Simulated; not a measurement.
# YbB2 (P6/mmm): phonons and vibrational spectra, part 3 of 3

Aim: the vibrations of YbB2 (P6/mmm), their spectra, and whether the structure is stable.

DFT PBEsol, scalar-relativistic, plane waves, PAW.

So far. Step 3 (Tight relaxation): The forces vanish by symmetry and the pressure is -0.002 GPa, within the tolerances set. The cell now holds 11.17 Å³/atom. Step 4 (Zone-centre response): Before it was imposed, the acoustic sum rule was missed by 9.7e-5 eV/Å². Small misses are needed for a sound result but don't prove that mesh and cutoff are converged. The lowest optical mode is real, 283 cm⁻¹. The relaxed cell has a = 3.197, c = 3.788 Å (conventional setting).

## (5) Response at finite wavevector

Stability and thermal properties need the whole zone. Linear response on a 3×3×4 q mesh gives force constants as far as a supercell of that size would.

Contents of input.yaml:

```yaml
crystal:
  lattice:
    - [3.1965527473, 0.0, 0.0]
    - [-1.5982763736, 2.7682958837, 0.0]
    - [0.0, 0.0, 3.7877156602]
  atoms:
    - { symbol: Yb, position: [0.0, 0.0, 0.0] }
    - { symbol: B, position: [0.3333333333, 0.6666666667, 0.5] }
    - { symbol: B, position: [0.6666666667, 0.3333333333, 0.5] }
kpoints:
  mp_grid: { grid: [15, 15, 12] }
hamiltonian:
  xc: pbesol
scf:
  occupations: { method: methfessel_paxton, width: 0.2 }
output:
  eigenvalues: true
phonons:
  method: dfpt
  qmesh: [3, 3, 4]
  temperatures: { t_max: 1000, t_step: 50 }
  qpath:
    path:
      - [[0.0, 0.0, 0.0], [0.5, 0.0, 0.0], [0.33333333, 0.33333333, 0.0], [0.0, 0.0, 0.0], [0.0, 0.0, 0.5], [0.5, 0.0, 0.5], [0.33333333, 0.33333333, 0.5], [0.0, 0.0, 0.5]]
      - [[0.5, 0.0, 0.5], [0.5, 0.0, 0.0]]
      - [[0.33333333, 0.33333333, 0.5], [0.33333333, 0.33333333, 0.0]]
    npoints: 10
```

On the command line:

```
$ dft run input.yaml --threads 8 --pin off --max-ram 14336MiB --backend cpu --events-out ev --progress --plain --runs-dir out
```

Numbers of over 12 decimals in the logs are rounded to 6 here.

The log of the run:

```text
Warning: phonons: the dynamical matrix that this run interpolates holds no multipole term above the dipole-dipole one, and a site of this crystal is no centre of inversion, so its interpolated transverse optical and acoustic branches and sound speeds can stay off near Gamma, and the density of states and the thermodynamics with them. What a run solves at a wave vector of phonons.qpoints, Gamma apart, where the deck admits one, is free of this, and under fd what a larger phonons.supercell samples
[...]
Crystal: 3 atoms, lattice volume = 33.518 Å³
Basis set: ecut = 420 eV, 661 PW (Γ), exchange–correlation on 48×48×54 points (8 copies of the dense FFT grid, shifted against one another)
Bands: 19, of which v1, the nominal top of the filled ones, is band 15 counted from 1 (14 counted from 0)
Symmetry: 24 space group operations
k-points: 189 of 2700
[...]
SCF iter   1: F=—  HF=-13988.245505 eV  |F-HF|=—  |Δ(HF+E_count)|=         —  Δρ=4.15e-1  dr2=5.64e1  ethr=3.10e-3  ⟨swp⟩=5.0  Hψ=17597  notcnv=0
[...]
SCF iter  15: F=-13983.223725 eV  HF=-13983.223725 eV  |F-HF|=0.00e0  |Δ(HF+E_count)|=  3.64e-12  S|Δr|=    0.00e0  Δρ=9.35e-8  dr2=2.24e-12  ethr=1.00e-12  ⟨swp⟩=5.9  Hψ=17955  notcnv=0
SCF 1 converged in 15 iterations: F = -13983.223725 eV  dr2 = 2.24e-12
[...]
SCF iter   1: F=—  HF=-13983.223725 eV  |F-HF|=—  |Δ(HF+E_count)|=         —  Δρ=4.69e-7  dr2=4.61e-11  ethr=2.21e-8  ⟨swp⟩=5.0  Hψ=32349  notcnv=0
eigensolver tolerance schedule: the retry pair's looser diagonalisation over-reported the residual by 144096.93 of it (diagonalisation noise at an unbounded share of the residual, at the tolerance the schedule requests for it); recorded, not acted on — ethr = c·dr2/N_el stays at c = 1.0e-1
[...]
SCF iter   2: F=—  HF=-13983.223725 eV  |F-HF|=—  |Δ(HF+E_count)|=   1.65e-7  S|Δr|=    0.00e0  Δρ=4.08e-7  dr2=3.49e-11  ethr=1.00e-12  ⟨swp⟩=4.0  Hψ=10600  notcnv=0
[...]
SCF iter   4: F=-13983.223725 eV  HF=-13983.223725 eV  |F-HF|=1.82e-12  |Δ(HF+E_count)|=  1.82e-12  S|Δr|=    0.00e0  Δρ=1.10e-7  dr2=2.48e-12  ethr=1.00e-12  ⟨swp⟩=2.9  Hψ=7575  notcnv=0
SCF 2 converged in 4 iterations: F = -13983.223725 eV  dr2 = 2.48e-12
phonons: the bands overlap, so this run is a metal and interpolates without the dipole-dipole term. If the crystal is really an insulator or semiconductor, its LO-TO splitting is missing
NSCF: frozen V_eff on 189 k-points
[...]
DFPT response loops at q = (0, 0, 0) (fractional): preconditioner auto → Kerker (q_TF=auto, 2.678 Å⁻¹) (partly filled bands, converged f_vac=0.000); β = 1.00, the filter's whole step (`scf.mixing.beta` (0.50) is not read by the response loops under this deck's `scf.mixing.preconditioner`; to damp them name `kerker` or `kerker_dos`, under which they read `scf.mixing.beta`, and type it under 1.00, their step now; both keys bind the ground state too); Broyden in place of MSR1
[...]
SCF converged after 15 iterations
[...]
Free energy (F): -13983.223725 eV
[...]
Internal energy: -13983.283774 eV  (E = F + TS)
E sigma→0 (E₀):  -13983.238737 eV
Entropy (-TS):   0.060049 eV (20.016 meV/atom)
Fermi energy:    15.195960 eV
[...]
--- Band table (eV; the first three rows and the last of 189) ---
  k-point 0: bands = [... 11 lower, 14.8138, 14.8716, 14.8716, 14.9075, 15.3421, 21.8262, 21.8262, 21.9991]
  k-point 1: bands = [... 11 lower, 14.8764, 14.9075, 14.9993, 14.9993, 15.7566, 21.3556, 21.3556, 21.6519]
  k-point 2: bands = [... 11 lower, 14.8900, 14.9075, 15.2516, 15.2516, 16.5812, 20.4782, 20.4782, 21.1924]
  k-point 188: bands = [... 11 lower, 14.8622, 14.8622, 14.8836, 14.8836, 14.9673, 21.8186, 24.0771, 24.4117]
--- Phonons (Γ-DFPT): 4 representative perturbations + reference (Σ response iterations 12) ---
  ASR residual: 8.145e-5 → 0.000e0 eV/Å²; symmetrization residual: 2.621e-7 eV/Å²
  ASR residual per site (eV/Å²): 8.14e-5 1.93e-5 1.93e-5
  Γ frequencies (cm⁻¹): 0.00 0.00 0.00 283.32 283.32 352.78 580.96 584.92 584.92
--- Phonons (arbitrary-q DFPT): 9 irreducible q on the 3×3×4 mesh ---
  q = [0.0000, 0.0000, 0.0000] (star 1, of the zone-centre solve; hermiticity 5.88e-8, symmetrization 5.81e-11): -0.00 0.00 0.00 283.32 283.32 352.78 580.96 584.92 584.92
  q = [0.0000, 0.0000, 0.2500] (star 2, 4 solved perturbations in 2184 linear systems a pass and spin channel, the states on 768 of 2700 k-point pairs; hermiticity 6.30e-8, symmetrization 2.44e-9): 78.46 78.46 107.37 285.71 285.71 377.70 558.38 565.63 565.63
[...]
q = [0.0000, 0.3333, 0.0000] (star 6, 6 solved perturbations on 840 of 2700 k-point pairs; hermiticity 5.46e-8, symmetrization 4.31e-10): 95.25 114.29 145.99 406.45 410.18 517.17 546.62 601.18 637.18
[...]
sum rule: each row above includes the acoustic sum rule's correction from the zone centre's row sums; it moved no ω² by more than (0.70 cm⁻¹)²
  mesh force constants: q→R imaginary residual 1.31e-16; ASR residual 8.145e-5 → 0.000e0 eV/Å²; symmetrization residual 1.066e-14 eV/Å²
  interpolated dispersion: 93 rows × 9 modes
  density of states and harmonic sums: on the 24×24×16 q-mesh, interpolated from the force constants of a 3×3×4 supercell (no non-analytic term)
  largest difference from the sums on the solved wave vectors: F 1.81e-2 eV, S 2.53e-5 and C_V 7.15e-6 eV/K
  zero-point energy: 0.214944 eV/cell   skipped modes (ω ≤ 0): 3   left out of the sums: 3.62e-5 of the cell's modes: C_V's classical limit lies that fraction below 3 k_B per atom; for a crystal, a wire or a layer, F and S can be off by more, and a phonons.interpolated_qmesh denser along its periods is the remedy for the sampling
```

Run time: 3.3 min. Hardware: 8 threads of Intel Xeon Platinum 8488C (Sapphire Rapids), shared host; peak memory 2.8 GiB; 24 min of CPU time.

This step gave:

```yaml
sum_rule_residual_before_enforcement: 8.14e-5 eV/Å²
lowest_frequency_on_the_path: 0 cm⁻¹
highest_frequency_on_the_path_or_at_a_solved_wavevector: 659.1 cm⁻¹
mean_frequency: 385.3 cm⁻¹
debye_temperature_second_moment: 809 K
logarithmic_mean_frequency: 312.1 cm⁻¹
lowest_mode_on_the_q_mesh_acoustic_modes_at_gamma_apart: 78.46 cm⁻¹
zero_point_energy_per_atom: 71.65 meV
heat_capacity_at_300_k: 18.27 J/(mol atoms K)
vibrational_entropy_at_300_k: 18.77 J/(mol atoms K)
edges_of_the_widest_gap_between_branches_on_path_and_mesh: 162.7, 283.3 cm⁻¹
```

Frequencies (cm⁻¹) solved at each irreducible wavevector; negative means imaginary. Frequencies by wavevector, by row:

```
q in reciprocal lattice units  star  mode 1  mode 2  mode 3  mode 4  mode 5  mode 6  mode 7  mode 8  mode 9
                        0 0 0     1       0       0       0   283.3   283.3   352.8     581   584.9   584.9
                     0 0 0.25     2    78.5    78.5   107.4   285.7   285.7   377.7   558.4   565.6   565.6
                     0 0 -0.5     1   112.2   112.2   150.7     288     288   386.6   537.1   553.4   553.4
                   0 0.3333 0     6    95.2   114.3     146   406.4   410.2   517.2   546.6   601.2   637.2
                0 0.3333 0.25    12     105   112.4   142.8     407   414.7   518.2   539.1   604.5   643.8
                0 0.3333 -0.5     6     115   125.5   125.5   397.2   419.8   525.1     529   608.5   647.3
              0.3333 0.3333 0     2     121   139.8   139.8   467.1   467.1   578.8   580.5   580.5   607.8
           0.3333 0.3333 0.25     4   118.8   140.3   140.3   464.8   464.8   585.2   585.2   585.2   604.4
           0.3333 0.3333 -0.5     2   115.2   139.6   139.6   463.9   463.9   590.5   590.5   593.3   600.8
```

Interpolated from a 3×3×4 q mesh. Phonon branches along the path, in cm⁻¹:

```
    point  branch 1  branch 2  branch 3  branch 4  branch 5  branch 6  branch 7  branch 8  branch 9
        Γ         0         0         0       283       283       353       581       585       585
  halfway        82       100       126       367       384       450       565       600       621
        M       105       123       163       445       458       509       578       596       650
  halfway       118       122       156       447       497       507       576       592       639
        K       121       140       140       467       467       579       580       580       608
  halfway        93       107       133       393       407       471       557       599       629
        Γ         0         0         0       283       283       353       581       585       585
  halfway        78        78       107       286       286       378       558       566       566
        A       112       112       151       288       288       387       537       553       553
  halfway       113       117       132       375       387       458       538       598       624
        L       118       120       139       422       471       507       594       606       659
  halfway       118       127       141       432       496       514       590       603       644
        H       115       140       140       464       464       590       590       593       601
  halfway       117       119       128       391       412       479       534       604       635
        A       112       112       151       288       288       387       537       553       553
jump to L       118       120       139       422       471       507       594       606       659
  halfway       111       122       152       437       464       504       588       601       657
        M       105       123       163       445       458       509       578       596       650
jump to H       115       140       140       464       464       590       590       593       601
  halfway       119       140       140       465       465       585       585       585       604
        K       121       140       140       467       467       579       580       580       608
```

The phonon branches as a text plot (rows in cm⁻¹):

```
    645 |     *****   **              ******   ****    *****
    618 |   **     ***  ***          ********** **     *      ***
    590 |*********************      **   *******  **   **********
    563 |   ****  ** ** ***   *******   *     **    ***
    536 |     *       **        ********    *  ********
    508 |      ****   **              * ****   ***     *****
    481 |    *   * ***  *                ** *** * *    *
    453 |   *  ***** * *                *   ***  *      *********
    426 |     **      *  *           * * ***   **      **
    398 |    *         **       ****  ***        ******
    371 | ***            ***  **    **             *
    343 |*                ****       *             **
    316 | **               *       **               *
    288 |**                 *******                  **
    261 |
    233 |
    206 |
    179 |
    151 |    ***********         ****    *******   **************
    124 |   * ************      * *******************************
     96 |  ******      ****    ***                       ***
     69 | ***            ***  **
     41 |**                ** *
     14 |*                  **
         Γ      M   K       Γ     A      L   H       A|L  M|H   K
```

Tetrahedra on a 24×24×16 mesh, mean over bins of 10 cm-1. Interpolated from a 3×3×4 q mesh. The phonon density of states by wavenumber; read off at these points:

```
wavenumber (cm⁻¹)  phonon density of states (1/cm⁻¹/cell)
                5                                  1.0e-5
               35                                  6.6e-4
               65                                 0.00349
               95                                  0.0172
              115                                  0.0849
              135                                  0.0408
              165                                  8.7e-4
              195                                       0
              225                                       0
              255                                       0
              285                                 0.00101
              315                                 0.00335
              355                                 0.00479
              385                                  0.0209
              415                                  0.0176
              445                                   0.017
              475                                  0.0109
              505                                  0.0194
              535                                  0.0188
              575                                  0.0251
              605                                  0.0497
              635                                  0.0181
              645                                  0.0324
              665                                       0
```

The partial phonon density of states has structure finer than the step of the table below, so its rows give means over 20 cm⁻¹, whole bins alone (the curve runs from -10 to 689 cm⁻¹). Peaks (cm⁻¹: height): B 433.9: 0.0205, 600.9: 0.0524, 644.9: 0.0288; Yb 117.5: 0.0786.

Phonopy on the run's constants, 21x21x15 mesh, Gaussian sigma 5.0 cm-1. Interpolated from a 3×3×4 q mesh. Table of partial phonon density of states by wavenumber; means over each step; values in 1/cm⁻¹/cell:

```
wavenumber (cm⁻¹)        B       Yb
                0        0   2.1e-5
               20   2.4e-5   2.2e-4
               40   9.4e-5   9.4e-4
               60   2.1e-4  0.00272
               80   3.8e-4  0.00769
              100   6.6e-4   0.0291
              120   6.9e-4   0.0614
              140   4.5e-4   0.0360
              160   7.9e-5  0.00927
              180        0   5.5e-5
              200        0        0
              220        0        0
              240        0        0
              260   7.8e-7        0
              280   7.3e-4   4.9e-5
              300  0.00284   1.4e-4
              320  0.00330   1.2e-4
              340  0.00368   1.0e-4
              360  0.00532   2.0e-4
              380   0.0146   4.6e-4
              400   0.0168   4.6e-4
              420   0.0178   3.4e-4
              440   0.0182   1.7e-4
              460   0.0116   4.9e-5
              480   0.0117   4.0e-5
              500   0.0180   4.4e-5
              520   0.0194   4.0e-5
              540   0.0207   3.1e-5
              560   0.0192   4.3e-5
              580   0.0257   8.7e-5
              600   0.0422   1.4e-4
              620   0.0132   2.0e-5
              640   0.0230   3.2e-5
              660  0.00953   9.0e-6
```

Harmonic thermodynamic functions per atom, from the density of states. Interpolated from a 3×3×4 q mesh. Thermodynamic functions, by row:

```
T (K)  F_vib (meV/atom)  S (J/mol-atom/K)  C_V (J/mol-atom/K)
    0             71.65                 0                   0
   50             71.47             1.399               3.458
  100             69.78              5.11               7.336
  200             60.77             12.23               13.84
  300             44.63             18.77               18.27
  400             22.19             24.39               20.69
  500             -5.63             29.16               22.05
  600            -38.03             33.26               22.86
  700            -74.39             36.83               23.38
  800            -114.2             39.97               23.73
  900            -157.1             42.78               23.97
 1000            -202.8             45.32               24.15
```

Harmonic mean-square displacement, third of the trace. Interpolated from a 3×3×4 q mesh. Mean square displacements, by row:

```
T (K)  Yb1 U_eq (Å²)  B2 U_eq (Å²)  B3 U_eq (Å²)
    0        8.40e-4       0.00323       0.00323
  100        0.00132       0.00338       0.00338
  300        0.00336       0.00457       0.00457
  600         0.0066       0.00747       0.00747
```

Symmetry leaves 9 wavevectors to solve. The lowest mode among them, the acoustic zeros apart, lies at q = (0, 0, 0.25) and is real, 78.5 cm⁻¹.

## (6) Results

```yaml
space_group_after_relaxation_within_0p01_a: P6/mmm
volume_per_atom: 11.2 Å³
electronic_character: no gap on this mesh
highest_optical_mode_at_the_zone_centre_no_lo_to_term: 585 cm⁻¹
lowest_optical_zone_centre_mode: 283 cm⁻¹
lowest_mode_on_the_q_mesh_acoustic_modes_at_gamma_apart: 78.5 cm⁻¹
highest_frequency_on_the_path_or_at_a_solved_wavevector: 659 cm⁻¹
zero_point_energy_per_atom: 71.7 meV
heat_capacity_at_300_k: 18.3 J/(mol atoms K)
vibrational_entropy_at_300_k: 18.8 J/(mol atoms K)
debye_temperature_second_moment: 809 K
imaginary_modes_on_the_3x3x4_q_mesh: none
```

What this shows: The structure is a minimum as far as tested: no mode is imaginary at the 9 irreducible wavevectors of the 3×3×4 mesh, and the softest away from the acoustic zeros lies at 78 cm⁻¹. The optical modes at Γ span 283 to 585 cm⁻¹. The highest mode in this list at Γ, 584.9 cm⁻¹, is mostly motion of B (100 % of the kinetic energy). On the path and the mesh, the widest gap between branches runs from 163 to 283 cm⁻¹. With no gap, or one that is small against the smearing, the frequencies hang on the k mesh and the smearing, most of all near Kohn anomalies. The phonon runs are without spin polarisation, although Yb often carries a moment. The 4f shell is treated without a U, so valence and screening may be off. Spin-orbit coupling is left out, which can matter for the heavy elements here. These are harmonic frequencies at zero temperature: anharmonic shifts, linewidths and thermal expansion are left out.

[Logs are printed without paths, hosts, clocks, repeated set-up lines and the standing remarks that a program may print on its own settings, such as how far it seeks lower states.]

[Hosts, paths, dates, database ids (printed as entryN), source tags and the programs' standing remarks are cut or masked in the printed files.]
